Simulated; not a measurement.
**Bi7.4O65.4Te27.2 (162 atoms): melt and quench**

Aim: cool Bi7.4O65.4Te27.2 (162 atoms) from the melt with forces from DFT, and see what structure freezes in.

Calculated with an electronic-structure code; Kohn-Sham DFT, PBE+D3(BJ), PAW (set soft_2, large core), plane waves.

**Experiments to compare with.** The density of a melt-quenched bismuth tellurite glass with 12 mol% Bi2O3 was measured by immersion in water (“Optical Properties of Bismuth Tellurite Based Glass”, 2012, PMC3344235): density 6.03 g/cm³; optical gap 2.7 eV (by UV-Vis absorption, indirect gap).

**1. Starting point**

The cell holds 162 atoms: 12 Bi, 106 O and 44 Te. Its edges and angles: a = 13.931 Å, b = 13.931 Å, c = 13.931 Å, α = 90.0°, β = 90.0°, γ = 90.0°. 162 atoms (12 Bi, 106 O, 44 Te) packed at random in a cube at 6.03 g/cm³ and pushed apart as soft spheres, cations and anions kept from their own kind; a start for melting by ab initio MD, not an equilibrated structure. The starting density is a measured one.

Limits known from the start: Only the Γ point is sampled, in a cell whose shortest periodic width is 14 Å. The levels lack spin–orbit coupling, which is large for the heavy elements here.

**2. Single point at the start**

A single point comes first, to see the forces before anything moves.

input.yaml reads:

```yaml
crystal:
  lattice:
    - [13.9311, 0.0, 0.0]
    - [0.0, 13.9311, 0.0]
    - [0.0, 0.0, 13.9311]
  atoms:
    - { symbol: Bi, position: [0.49754, 0.14896, 0.66287] }
    - { symbol: Bi, position: [0.41798, 0.75453, 0.45129] }
    - { symbol: Bi, position: [0.10316, 0.93723, 0.03538] }
    - { symbol: Bi, position: [0.99671, 0.91028, 0.38475] }
    [... 152 atom lines left out ...]
    - { symbol: Te, position: [0.58839, 0.53324, 0.82863] }
    - { symbol: Te, position: [0.38642, 0.3339, 0.11471] }
    - { symbol: Te, position: [0.64802, 0.86705, 0.62565] }
    - { symbol: Te, position: [0.73199, 0.43163, 0.01407] }
    - { symbol: Te, position: [0.70979, 0.99192, 0.36673] }
    - { symbol: Te, position: [0.82698, 0.24679, 0.1898] }
kpoints:
  mp_grid: { grid: [1, 1, 1] }
hamiltonian:
  xc: pbe
  pseudopotentials: { kind: paw, core: large }
  dispersion: d3bj
scf:
  occupations: { method: fermi_dirac, width: 0.155 }
output:
  forces: true
```

The run is started by

```bash
$ dft run input.yaml --threads 32 --pin off --max-ram 92160MiB --backend cuda --events-out ev --progress --plain --runs-dir out --max-vram 78GiB
```

It took 2 s on 1 × NVIDIA GB200 with 32 threads of Arm Neoverse V2, shared host; peak memory 1.5 GiB.

That memory is the host's; the program planned up to 7 GiB on the GPU. Forces of this run were stored rounded, and per-atom blocks of the log weren't kept.

The program notes that potentials were chosen by core size.

The run gave:

```yaml
free_energy: -426195.8796 eV
free_energy_per_atom: -2630.8388 eV/atom
scf_cycles: 16
r_m_s_force_component: 1.576 eV/Å
longest_force: 6.309 eV/Å
fermi_energy: 5.842 eV
```

The r.m.s. force component of 1.6 eV/Å sets the starting point.

Length of the force by element:

```csv
element,coordination,atoms,mean length of the force (eV/Å),spread,least,most
Bi,all,12,4.00,1.42,1.55,6.31
O,all,106,1.66,0.700,0.335,3.41
Te,all,44,3.63,1.23,1.24,6.15
```

**3. Melting at 1800 K**

The random start is held at a high temperature, to make it forget its packing.

Edit input.yaml of step 2 so:

```diff
@@ -17 +17,8 @@
   forces: true
+md:
+  timestep: 2
+  n_steps: 300
+  ensemble: nvt_langevin
+  temperature: 1800
+  initial_velocities: maxwell_boltzmann
+  seed: 9409
```

Wall time 4.7 min (1 × NVIDIA GB200 with 32 threads); peak memory 1.8 GiB; 17 min of CPU time.

That memory is the host's.

The program notes that it switched symmetry off.

The trajectory, sampled:

```csv
time (fs),T (K),potential (meV/atom)
0.0,1789,0.0
40.0,3804,-372.8
80.0,3599,-534.2
120.0,2998,-639.2
160.0,2836,-734.8
200.0,2332,-787.2
240.0,2421,-847.3
280.0,1988,-844.5
320.0,2181,-893.7
360.0,2159,-919.5
400.0,2114,-960.2
440.0,1946,-966.8
480.0,1812,-966.8
520.0,1808,-955.7
560.0,1893,-950.4
600.0,1964,-967.7
```

Mean square displacement from the first frame to the last: Bi 1.3 Å², O 4.8 Å², Te 2.1 Å².

Table of mean square displacement by time lag:

```csv
time lag (fs),Bi (Å²),O (Å²),Te (Å²)
2,1.2e-4,0.00148,1.9e-4
14,0.00591,0.0655,0.00890
26,0.0194,0.186,0.0287
38,0.0394,0.316,0.0566
50,0.0644,0.437,0.0906
64,0.0985,0.568,0.135
76,0.131,0.677,0.176
88,0.165,0.782,0.219
100,0.200,0.882,0.261
112,0.235,0.981,0.303
126,0.276,1.10,0.351
138,0.310,1.19,0.391
150,0.343,1.29,0.429
162,0.376,1.38,0.466
174,0.406,1.48,0.502
188,0.439,1.59,0.542
200,0.465,1.68,0.577
212,0.488,1.77,0.610
224,0.510,1.86,0.643
236,0.531,1.95,0.676
250,0.553,2.06,0.713
262,0.571,2.15,0.745
274,0.588,2.24,0.776
286,0.603,2.33,0.806
300,0.621,2.43,0.841
```

Over the second half of 600 fs the temperature averages 2008 K, falling from about 2194 to 1931 K (means over the first and last quarter of that half). From first frame to last O has the largest mean square displacement, 4.8 Å² at the end; the farthest move is 4.37 Å. By the end of the lags followed (0.30 ps), the least mobile element has a mean square displacement of 0.62 Å², too little over such short lags to show that the memory of the start is lost. The run spans 0.60 ps, too short for its means to be equilibrium values.

**4. Liquid at 1350 K**

The hot cell is sampled with a Nosé–Hoover thermostat, which disturbs diffusion little, and with stress on.

input.yaml reads:

```yaml
crystal:
  lattice:
    - [13.9311, 0.0, 0.0]
    - [0.0, 13.9311, 0.0]
    - [0.0, 0.0, 13.9311]
  atoms:
    - { symbol: Bi, position: [0.45534, 0.12776, 0.67223] }
    - { symbol: Bi, position: [0.36484, 0.67357, 0.43888] }
    - { symbol: Bi, position: [0.10067, 0.92502, 0.07421] }
    - { symbol: Bi, position: [0.97914, 0.8856, 0.33784] }
    [... 152 atom lines left out ...]
    - { symbol: Te, position: [0.51965, 0.59201, 0.81652] }
    - { symbol: Te, position: [0.36788, 0.25527, 0.16012] }
    - { symbol: Te, position: [0.81942, 0.9218, 0.60232] }
    - { symbol: Te, position: [0.69658, 0.40298, 0.92023] }
    - { symbol: Te, position: [0.73971, 0.97016, 0.33929] }
    - { symbol: Te, position: [0.80295, 0.29858, 0.19947] }
kpoints:
  mp_grid: { grid: [1, 1, 1] }
hamiltonian:
  xc: pbe
  pseudopotentials: { kind: paw, core: large }
  dispersion: d3bj
scf:
  occupations: { method: fermi_dirac, width: 0.116 }
output:
  forces: true
  stress: true
md:
  timestep: 2
  n_steps: 260
  ensemble: nvt_nose_hoover
  temperature: 1350
  initial_velocities: maxwell_boltzmann
  seed: 1712
```

Elapsed: 3.7 min, on 1 × NVIDIA GB200 with 32 threads; peak memory 2 GiB; 15 min of CPU time.

That memory is the host's.

The program notes that the SCF threshold is loose for the stress.

The trajectory, sampled:

```csv
time (fs),T (K),potential (meV/atom),conserved (meV/atom)
0.0,1350,0.0,0.00
36.0,1673,-45.0,-0.19
72.0,1398,-21.9,0.01
108.0,1671,-72.4,-0.28
144.0,1610,-78.5,-0.25
174.0,1584,-84.7,-0.29
210.0,1528,-90.3,-0.37
246.0,1338,-77.9,-0.18
276.0,1512,-110.1,-0.29
312.0,1448,-115.2,-0.36
346.0,1413,-121.9,-0.43
378.0,1535,-147.3,-0.50
414.0,1322,-131.4,-0.40
450.0,1279,-133.5,-0.52
486.0,1311,-142.4,-0.49
520.0,1240,-136.7,-0.47
```

Mean square displacement from the first frame to the last: Bi 0.89 Å², O 2.1 Å², Te 1.1 Å².

Table of mean square displacement by time lag:

```csv
time lag (fs),Bi (Å²),O (Å²),Te (Å²)
2,6.2e-5,9.2e-4,1.2e-4
12,0.00220,0.0313,0.00416
22,0.00727,0.0911,0.0135
34,0.0168,0.173,0.0303
54,0.0397,0.299,0.0687
66,0.0566,0.371,0.0963
76,0.0722,0.426,0.121
88,0.0921,0.485,0.151
98,0.109,0.531,0.177
108,0.127,0.577,0.203
120,0.149,0.632,0.234
140,0.187,0.716,0.284
152,0.209,0.762,0.313
162,0.228,0.800,0.337
174,0.249,0.843,0.365
184,0.267,0.878,0.388
194,0.284,0.913,0.411
206,0.303,0.959,0.437
226,0.334,1.04,0.481
238,0.353,1.08,0.508
248,0.369,1.12,0.529
260,0.389,1.16,0.555
```

Over the second half of 520 fs the temperature averages 1393 K, falling from about 1485 to 1311 K (means over the first and last quarter of that half). The conserved energy stays within 0.55 meV/atom. From first frame to last O has the largest mean square displacement, 2.1 Å² at the end; the farthest move is 4.74 Å. By the end of the lags followed (0.26 ps), the least mobile element has a mean square displacement of 0.39 Å², too little over such short lags to show that the memory of the start is lost. The potential energy still drifts by -17 meV/atom between the last two quarters, so the cell isn't at equilibrium and its averages are those of a relaxing fluid. The run spans 0.52 ps, too short for its means to be equilibrium values.

**5. Distances and neighbours late in the run**

The g(r) is a mean over the second half; what follows it is taken at the last frame.

Density 6.03 g/cm³, 16.69 Å³ an atom.

Mean of 15 frames. Pair distribution functions g(r), in bins of 0.2 Å:

```csv
r (Å),total,O-O,O-Te,O-Bi,Te-Te,Te-Bi,Bi-Bi
1.40,0.04,0.10,0.00,0.00,0.00,0.00,0.00
1.60,0.03,0.07,0.01,0.00,0.00,0.00,0.00
1.80,0.82,0.00,2.29,0.02,0.00,0.00,0.00
2.00,1.59,0.00,4.29,0.70,0.00,0.00,0.00
2.20,0.91,0.04,1.62,3.25,0.00,0.00,0.00
2.40,0.85,0.46,1.02,2.95,0.00,0.00,0.00
2.60,1.08,1.44,0.72,2.09,0.02,0.00,0.00
2.80,1.21,2.01,0.67,1.02,0.02,0.00,0.00
3.00,1.02,1.74,0.58,0.61,0.19,0.06,0.00
3.20,0.93,1.39,0.64,0.53,0.64,0.40,0.00
3.40,0.89,0.99,0.70,0.42,1.46,1.79,0.00
3.60,0.95,0.87,0.73,0.44,2.12,2.83,1.07
3.80,0.93,0.78,0.79,0.67,1.82,2.71,1.37
4.00,0.98,0.79,0.96,0.78,1.84,2.17,1.11
4.20,1.02,0.88,1.04,1.04,1.46,1.47,0.84
4.40,1.12,0.98,1.22,1.14,1.03,1.50,1.82
4.60,1.11,1.02,1.29,1.13,0.80,0.84,1.76
4.80,1.05,1.02,1.15,1.26,0.60,0.86,0.30
5.00,1.02,1.02,1.08,1.19,0.82,0.58,0.12
5.20,1.01,1.06,1.03,1.09,0.84,0.46,0.07
5.40,0.96,1.02,0.93,0.99,0.99,0.48,0.20
5.60,0.94,1.01,0.94,0.92,0.74,0.73,0.63
5.80,0.98,0.99,1.02,0.95,0.85,0.90,0.98
6.00,0.97,0.97,0.99,1.03,0.87,1.00,0.44
6.20,0.98,0.98,0.97,0.99,0.90,1.16,0.49
6.40,0.98,0.98,0.97,1.04,0.94,1.06,0.88
6.60,1.01,0.99,0.99,1.06,1.06,1.08,1.34
6.80,1.02,1.02,0.99,0.94,1.10,1.32,0.93
```

Bonds by pair of elements; cutoffs follow the first minimum of g(r), held within bounds set by covalent radii, and pairs that aren't listed don't count as bonded:

```csv
pair A-B,cutoff (Å),bonds,mean length (Å),spread (Å),shortest (Å),B about A,A about B
O-Te,2.49,168,2.06,0.187,1.73,1.58,3.82
O-Bi,2.85,67,2.43,0.212,1.99,0.632,5.58
```

The cutoff for O-Bi falls short of the minimum of g(r), so counts run low and odd coordinations can be artefacts.

How many atoms have how many bonded neighbours:

```csv
element,mean,1,2,3,4,5,6,9
Bi,5.58,0,0,0,2,4,5,1
O,2.22,11,62,32,1,0,0,0
Te,3.82,0,1,15,20,7,1,0
```

**6. Quench from 1350 to 300 K**

The set temperature is lowered linearly, to freeze the liquid.

input.yaml reads:

```yaml
crystal:
  lattice:
    - [13.9311, 0.0, 0.0]
    - [0.0, 13.9311, 0.0]
    - [0.0, 0.0, 13.9311]
  atoms:
    - { symbol: Bi, position: [0.43958, 0.11924, 0.67398] }
    - { symbol: Bi, position: [0.39193, 0.59843, 0.42185] }
    - { symbol: Bi, position: [0.08597, 0.94609, 0.0957] }
    - { symbol: Bi, position: [0.97379, 0.82736, 0.37107] }
    [... 152 atom lines left out ...]
    - { symbol: Te, position: [0.49707, 0.51462, 0.8247] }
    - { symbol: Te, position: [0.38857, 0.31833, 0.08401] }
    - { symbol: Te, position: [0.90899, 0.93297, 0.64953] }
    - { symbol: Te, position: [0.76052, 0.32423, 0.99581] }
    - { symbol: Te, position: [0.7499, 0.96692, 0.42639] }
    - { symbol: Te, position: [0.88976, 0.28053, 0.21493] }
kpoints:
  mp_grid: { grid: [1, 1, 1] }
hamiltonian:
  xc: pbe
  pseudopotentials: { kind: paw, core: large }
  dispersion: d3bj
scf:
  occupations: { method: fermi_dirac, width: 0.116 }
output:
  forces: true
md:
  timestep: 2
  n_steps: 820
  ensemble: nvt_langevin
  temperature: 1350
  initial_velocities: maxwell_boltzmann
  seed: 4866
  temperature_schedule: [{ n_steps: 820, end_temperature: 300.0 }]
```

The job ended after 9.7 min (1 × NVIDIA GB200 with 32 threads; peak memory 1.9 GiB).

That memory is the host's.

Rows from the run:

```csv
time (fs),T (K),potential (meV/atom)
0.0,1342,0.0
108.0,1405,-32.1
234.0,1313,-42.7
342.0,1156,-42.7
450.0,1067,-42.3
546.0,1066,-38.5
666.0,1082,-60.0
774.0,968,-47.9
882.0,863,-78.3
990.0,723,-91.4
1098.0,678,-117.2
1206.0,597,-134.2
1314.0,534,-137.2
1422.0,486,-156.9
1548.0,453,-164.4
1640.0,368,-175.6
```

Mean square displacement at the end: Bi 0.29 Å², O 1.4 Å², Te 0.52 Å².

Potential energy along the quench, in blocks of steps:

```csv
from (ps),to (ps),mean T (K),"potential energy (meV/atom, from the first step)"
0.00,0.11,1369,-15.7
0.13,0.23,1235,-23.7
0.25,0.36,1160,-33.7
0.38,0.49,1122,-46.5
0.50,0.59,1078,-43.8
0.61,0.72,1081,-56.5
0.74,0.85,1017,-61.8
0.86,0.97,880,-86.2
0.99,1.09,742,-110.1
1.10,1.21,653,-125.2
1.22,1.33,589,-140.0
1.35,1.44,508,-152.1
1.46,1.55,462,-160.7
1.57,1.64,393,-170.7
```

The set temperature runs from 1350 K to 300 K at 640 K/ps. The potential energy falls by 155 meV/atom from the first block (1369 K) to the last (393 K); harmonic vibrations alone would give 126 meV/atom, and the rest comes from structural change and anharmonicity.

**7. Held at 300 K**

A hold at room temperature samples the structure of the quenched cell.

input.yaml reads:

```yaml
crystal:
  lattice:
    - [13.9311, 0.0, 0.0]
    - [0.0, 13.9311, 0.0]
    - [0.0, 0.0, 13.9311]
  atoms:
    - { symbol: Bi, position: [0.40919, 0.14294, 0.70162] }
    - { symbol: Bi, position: [0.37215, 0.64346, 0.45913] }
    - { symbol: Bi, position: [0.09073, 0.95643, 0.13109] }
    - { symbol: Bi, position: [0.96963, 0.81788, 0.41214] }
    [... 152 atom lines left out ...]
    - { symbol: Te, position: [0.50247, 0.46676, 0.90947] }
    - { symbol: Te, position: [0.39616, 0.34363, 0.07685] }
    - { symbol: Te, position: [0.8612, 0.92862, 0.65688] }
    - { symbol: Te, position: [0.75384, 0.35056, 0.99454] }
    - { symbol: Te, position: [0.71557, 0.98626, 0.44711] }
    - { symbol: Te, position: [0.87299, 0.3076, 0.224] }
kpoints:
  mp_grid: { grid: [1, 1, 1] }
hamiltonian:
  xc: pbe
  pseudopotentials: { kind: paw, core: large }
  dispersion: d3bj
scf:
  occupations: { method: fermi_dirac, width: 0.05 }
output:
  forces: true
md:
  timestep: 2
  n_steps: 800
  ensemble: nvt_nose_hoover
  temperature: 300
  initial_velocities: maxwell_boltzmann
  seed: 5625
```

It took 6.9 min on 1 × NVIDIA GB200 with 32 threads; peak memory 1.5 GiB; 33 min of CPU time.

That memory is the host's.

The trajectory, sampled:

```csv
time (fs),T (K),potential (meV/atom),conserved (meV/atom)
0.0,300,0.0,0.00
108.0,328,-7.5,-0.02
216.0,318,-12.7,-0.02
324.0,292,-14.8,-0.03
432.0,315,-20.7,-0.04
532.0,306,-22.4,-0.06
630.0,314,-24.6,-0.07
738.0,334,-30.6,-0.08
864.0,264,-27.1,-0.07
972.0,250,-22.1,-0.06
1066.0,314,-25.7,-0.07
1170.0,322,-24.5,-0.05
1278.0,334,-27.1,-0.07
1386.0,306,-28.4,-0.07
1494.0,277,-28.2,-0.07
1600.0,292,-28.8,-0.06
```

Mean square displacement from the first frame to the last: Bi 0.54 Å², O 0.61 Å², Te 0.27 Å².

Table of mean square displacement by time lag:

```csv
time lag (fs),Bi (Å²),O (Å²),Te (Å²)
2,1.7e-5,1.8e-4,2.6e-5
34,0.00468,0.0326,0.00664
68,0.0170,0.0709,0.0218
100,0.0328,0.0925,0.0383
134,0.0510,0.113,0.0549
168,0.0687,0.133,0.0696
200,0.0840,0.151,0.0817
234,0.0987,0.167,0.0931
268,0.112,0.182,0.104
300,0.123,0.196,0.112
334,0.133,0.209,0.121
366,0.141,0.221,0.127
400,0.148,0.235,0.133
434,0.155,0.250,0.138
466,0.160,0.261,0.143
500,0.165,0.271,0.147
534,0.171,0.283,0.152
566,0.176,0.296,0.156
600,0.182,0.308,0.160
632,0.189,0.318,0.163
666,0.197,0.329,0.165
700,0.207,0.341,0.168
732,0.217,0.354,0.171
766,0.228,0.368,0.174
800,0.238,0.383,0.177
```

The vibrational density of states has structure finer than the step of the table below, so its rows give means over 50 cm⁻¹, whole bins alone (the curve runs from 0 to 1496 cm⁻¹). Peaks (cm⁻¹: height): Bi 52.0: 0.814; O 182.1: 1.45, 273.2: 1.65, 663.5: 0.878; Te 78.1: 1.83.

From 641 steps of 2.0 fs, resolution about 26 cm-1. Vibrational density of states against wavenumber; means over each step; values in 1e-3 per cm⁻¹:

```csv
wavenumber (cm⁻¹),Bi,O,Te
50,0.739,0.654,1.54
100,0.485,0.954,1.60
150,0.208,1.24,1.00
200,0.0646,1.31,0.483
250,0.0255,1.42,0.294
300,0.0133,1.22,0.175
350,0.0105,0.898,0.105
400,0.00613,0.681,0.0566
450,0.00226,0.432,0.0405
500,0.00109,0.388,0.0328
550,0.00138,0.536,0.0474
600,9.6e-4,0.518,0.0490
650,0.00101,0.777,0.0690
700,6.6e-4,0.730,0.0599
750,2.4e-4,0.254,0.0212
800,8.0e-5,0.0583,0.00498
850,3.2e-5,0.0432,0.00101
900,1.8e-5,0.0127,4.4e-4
950,9.4e-6,0.00360,2.6e-4
1000,8.3e-6,0.00232,1.9e-4
1050,5.1e-6,0.00182,1.6e-4
1100,3.3e-6,0.00139,1.4e-4
1150,1.9e-6,0.00124,1.3e-4
1200,1.2e-6,0.00109,1.4e-4
1250,9.1e-7,0.00114,1.5e-4
1300,0,0.00116,1.6e-4
1350,0,8.9e-4,1.2e-4
1400,0,6.2e-4,8.0e-5
1450,0,3.7e-4,4.6e-5
```

Over the second half of 1600 fs the temperature averages 290 K with swings of 20 K r.m.s. The conserved energy stays within 0.09 meV/atom. From first frame to last O has the largest mean square displacement, 0.61 Å² at the end; the farthest move is 2.33 Å. The vibrational density of states (Bi) has its highest peak at 52 cm⁻¹. The run spans 1.60 ps, short against slow rearrangements.

**8. Local order late in the run**

The g(r) is a mean over the second half; what follows it is taken at the last frame.

Density 6.03 g/cm³, 16.69 Å³ an atom.

Mean of 14 frames. Pair distribution functions g(r), in bins of 0.2 Å:

```csv
r (Å),total,O-O,O-Te,O-Bi,Te-Te,Te-Bi,Bi-Bi
1.40,0.04,0.09,0.00,0.00,0.00,0.00,0.00
1.60,0.00,0.00,0.00,0.00,0.00,0.00,0.00
1.80,0.83,0.00,2.34,0.00,0.00,0.00,0.00
2.00,1.87,0.00,5.20,0.20,0.00,0.00,0.00
2.20,0.76,0.00,1.15,3.66,0.00,0.00,0.00
2.40,0.67,0.12,0.70,3.79,0.00,0.00,0.00
2.60,0.95,1.26,0.71,1.69,0.00,0.00,0.00
2.80,1.44,2.67,0.58,0.89,0.00,0.00,0.00
3.00,1.18,2.10,0.58,0.76,0.01,0.02,0.00
3.20,0.86,1.26,0.66,0.45,0.47,0.27,0.00
3.40,0.84,0.91,0.64,0.53,1.74,1.10,0.00
3.60,0.89,0.67,0.71,0.56,2.29,3.24,0.32
3.80,0.88,0.62,0.77,0.57,1.83,3.44,1.53
4.00,0.89,0.61,0.94,0.72,1.37,2.61,3.06
4.20,0.96,0.82,1.04,0.88,1.36,1.16,0.55
4.40,1.04,0.98,1.19,0.87,1.03,1.00,0.33
4.60,1.19,1.10,1.39,1.12,0.96,1.04,1.06
4.80,1.14,1.11,1.19,1.27,1.01,0.92,0.74
5.00,1.11,1.14,1.08,1.47,0.86,0.68,0.56
5.20,1.06,1.13,1.02,1.29,0.81,0.50,0.16
5.40,0.96,1.06,0.95,1.00,0.80,0.45,0.25
5.60,0.97,1.08,0.96,0.89,0.76,0.65,0.79
5.80,0.96,0.95,1.07,0.85,0.73,0.71,0.25
6.00,0.95,0.90,1.06,0.90,0.81,0.86,1.03
6.20,0.92,0.87,0.96,1.00,0.88,0.86,1.03
6.40,0.93,0.89,0.91,1.00,1.15,1.10,0.44
6.60,0.98,0.92,0.95,1.01,1.20,1.23,1.44
6.80,1.01,1.02,0.97,0.94,1.19,1.11,1.20
```

Bonds by pair of elements; cutoffs follow the first minimum of g(r), held within bounds set by covalent radii, and pairs that aren't listed don't count as bonded:

```csv
pair A-B,cutoff (Å),bonds,mean length (Å),spread (Å),shortest (Å),B about A,A about B
O-O,1.49,1,1.47,0,1.47,0.019,0.019
O-Te,2.43,158,2.01,0.139,1.82,1.49,3.59
O-Bi,2.85,70,2.43,0.192,2.11,0.66,5.83
```

The cutoff for O-Bi falls short of the minimum of g(r), so counts run low and odd coordinations can be artefacts.

How many atoms have how many bonded neighbours:

```csv
element,mean,1,2,3,4,5,6,7,8
Bi,5.83,0,0,0,3,1,5,1,2
O,2.17,7,74,25,0,0,0,0,0
Te,3.59,0,0,20,22,2,0,0,0
```

For some of the pairs, g(r) has its first main peak near 2.8 Å (O-O), 1.9 Å (O-Te), 2.4 Å (O-Bi), 3.6 Å (Te-Te), 3.8 Å (Te-Bi) and 4.0 Å (Bi-Bi). 1 O–O bond of about 1.47 Å is present, a peroxide length; random starts, short melts and fast quenches favour such defects.

(Continued in part 2 of 2.)

[Logs are printed without paths, hosts, clocks, repeated set-up lines and the standing remarks that a program may print on its own settings, such as how far it seeks lower states.]

[Hosts, paths, dates, database ids (printed as entryN), source tags and the programs' standing remarks are cut or masked in the printed files.]
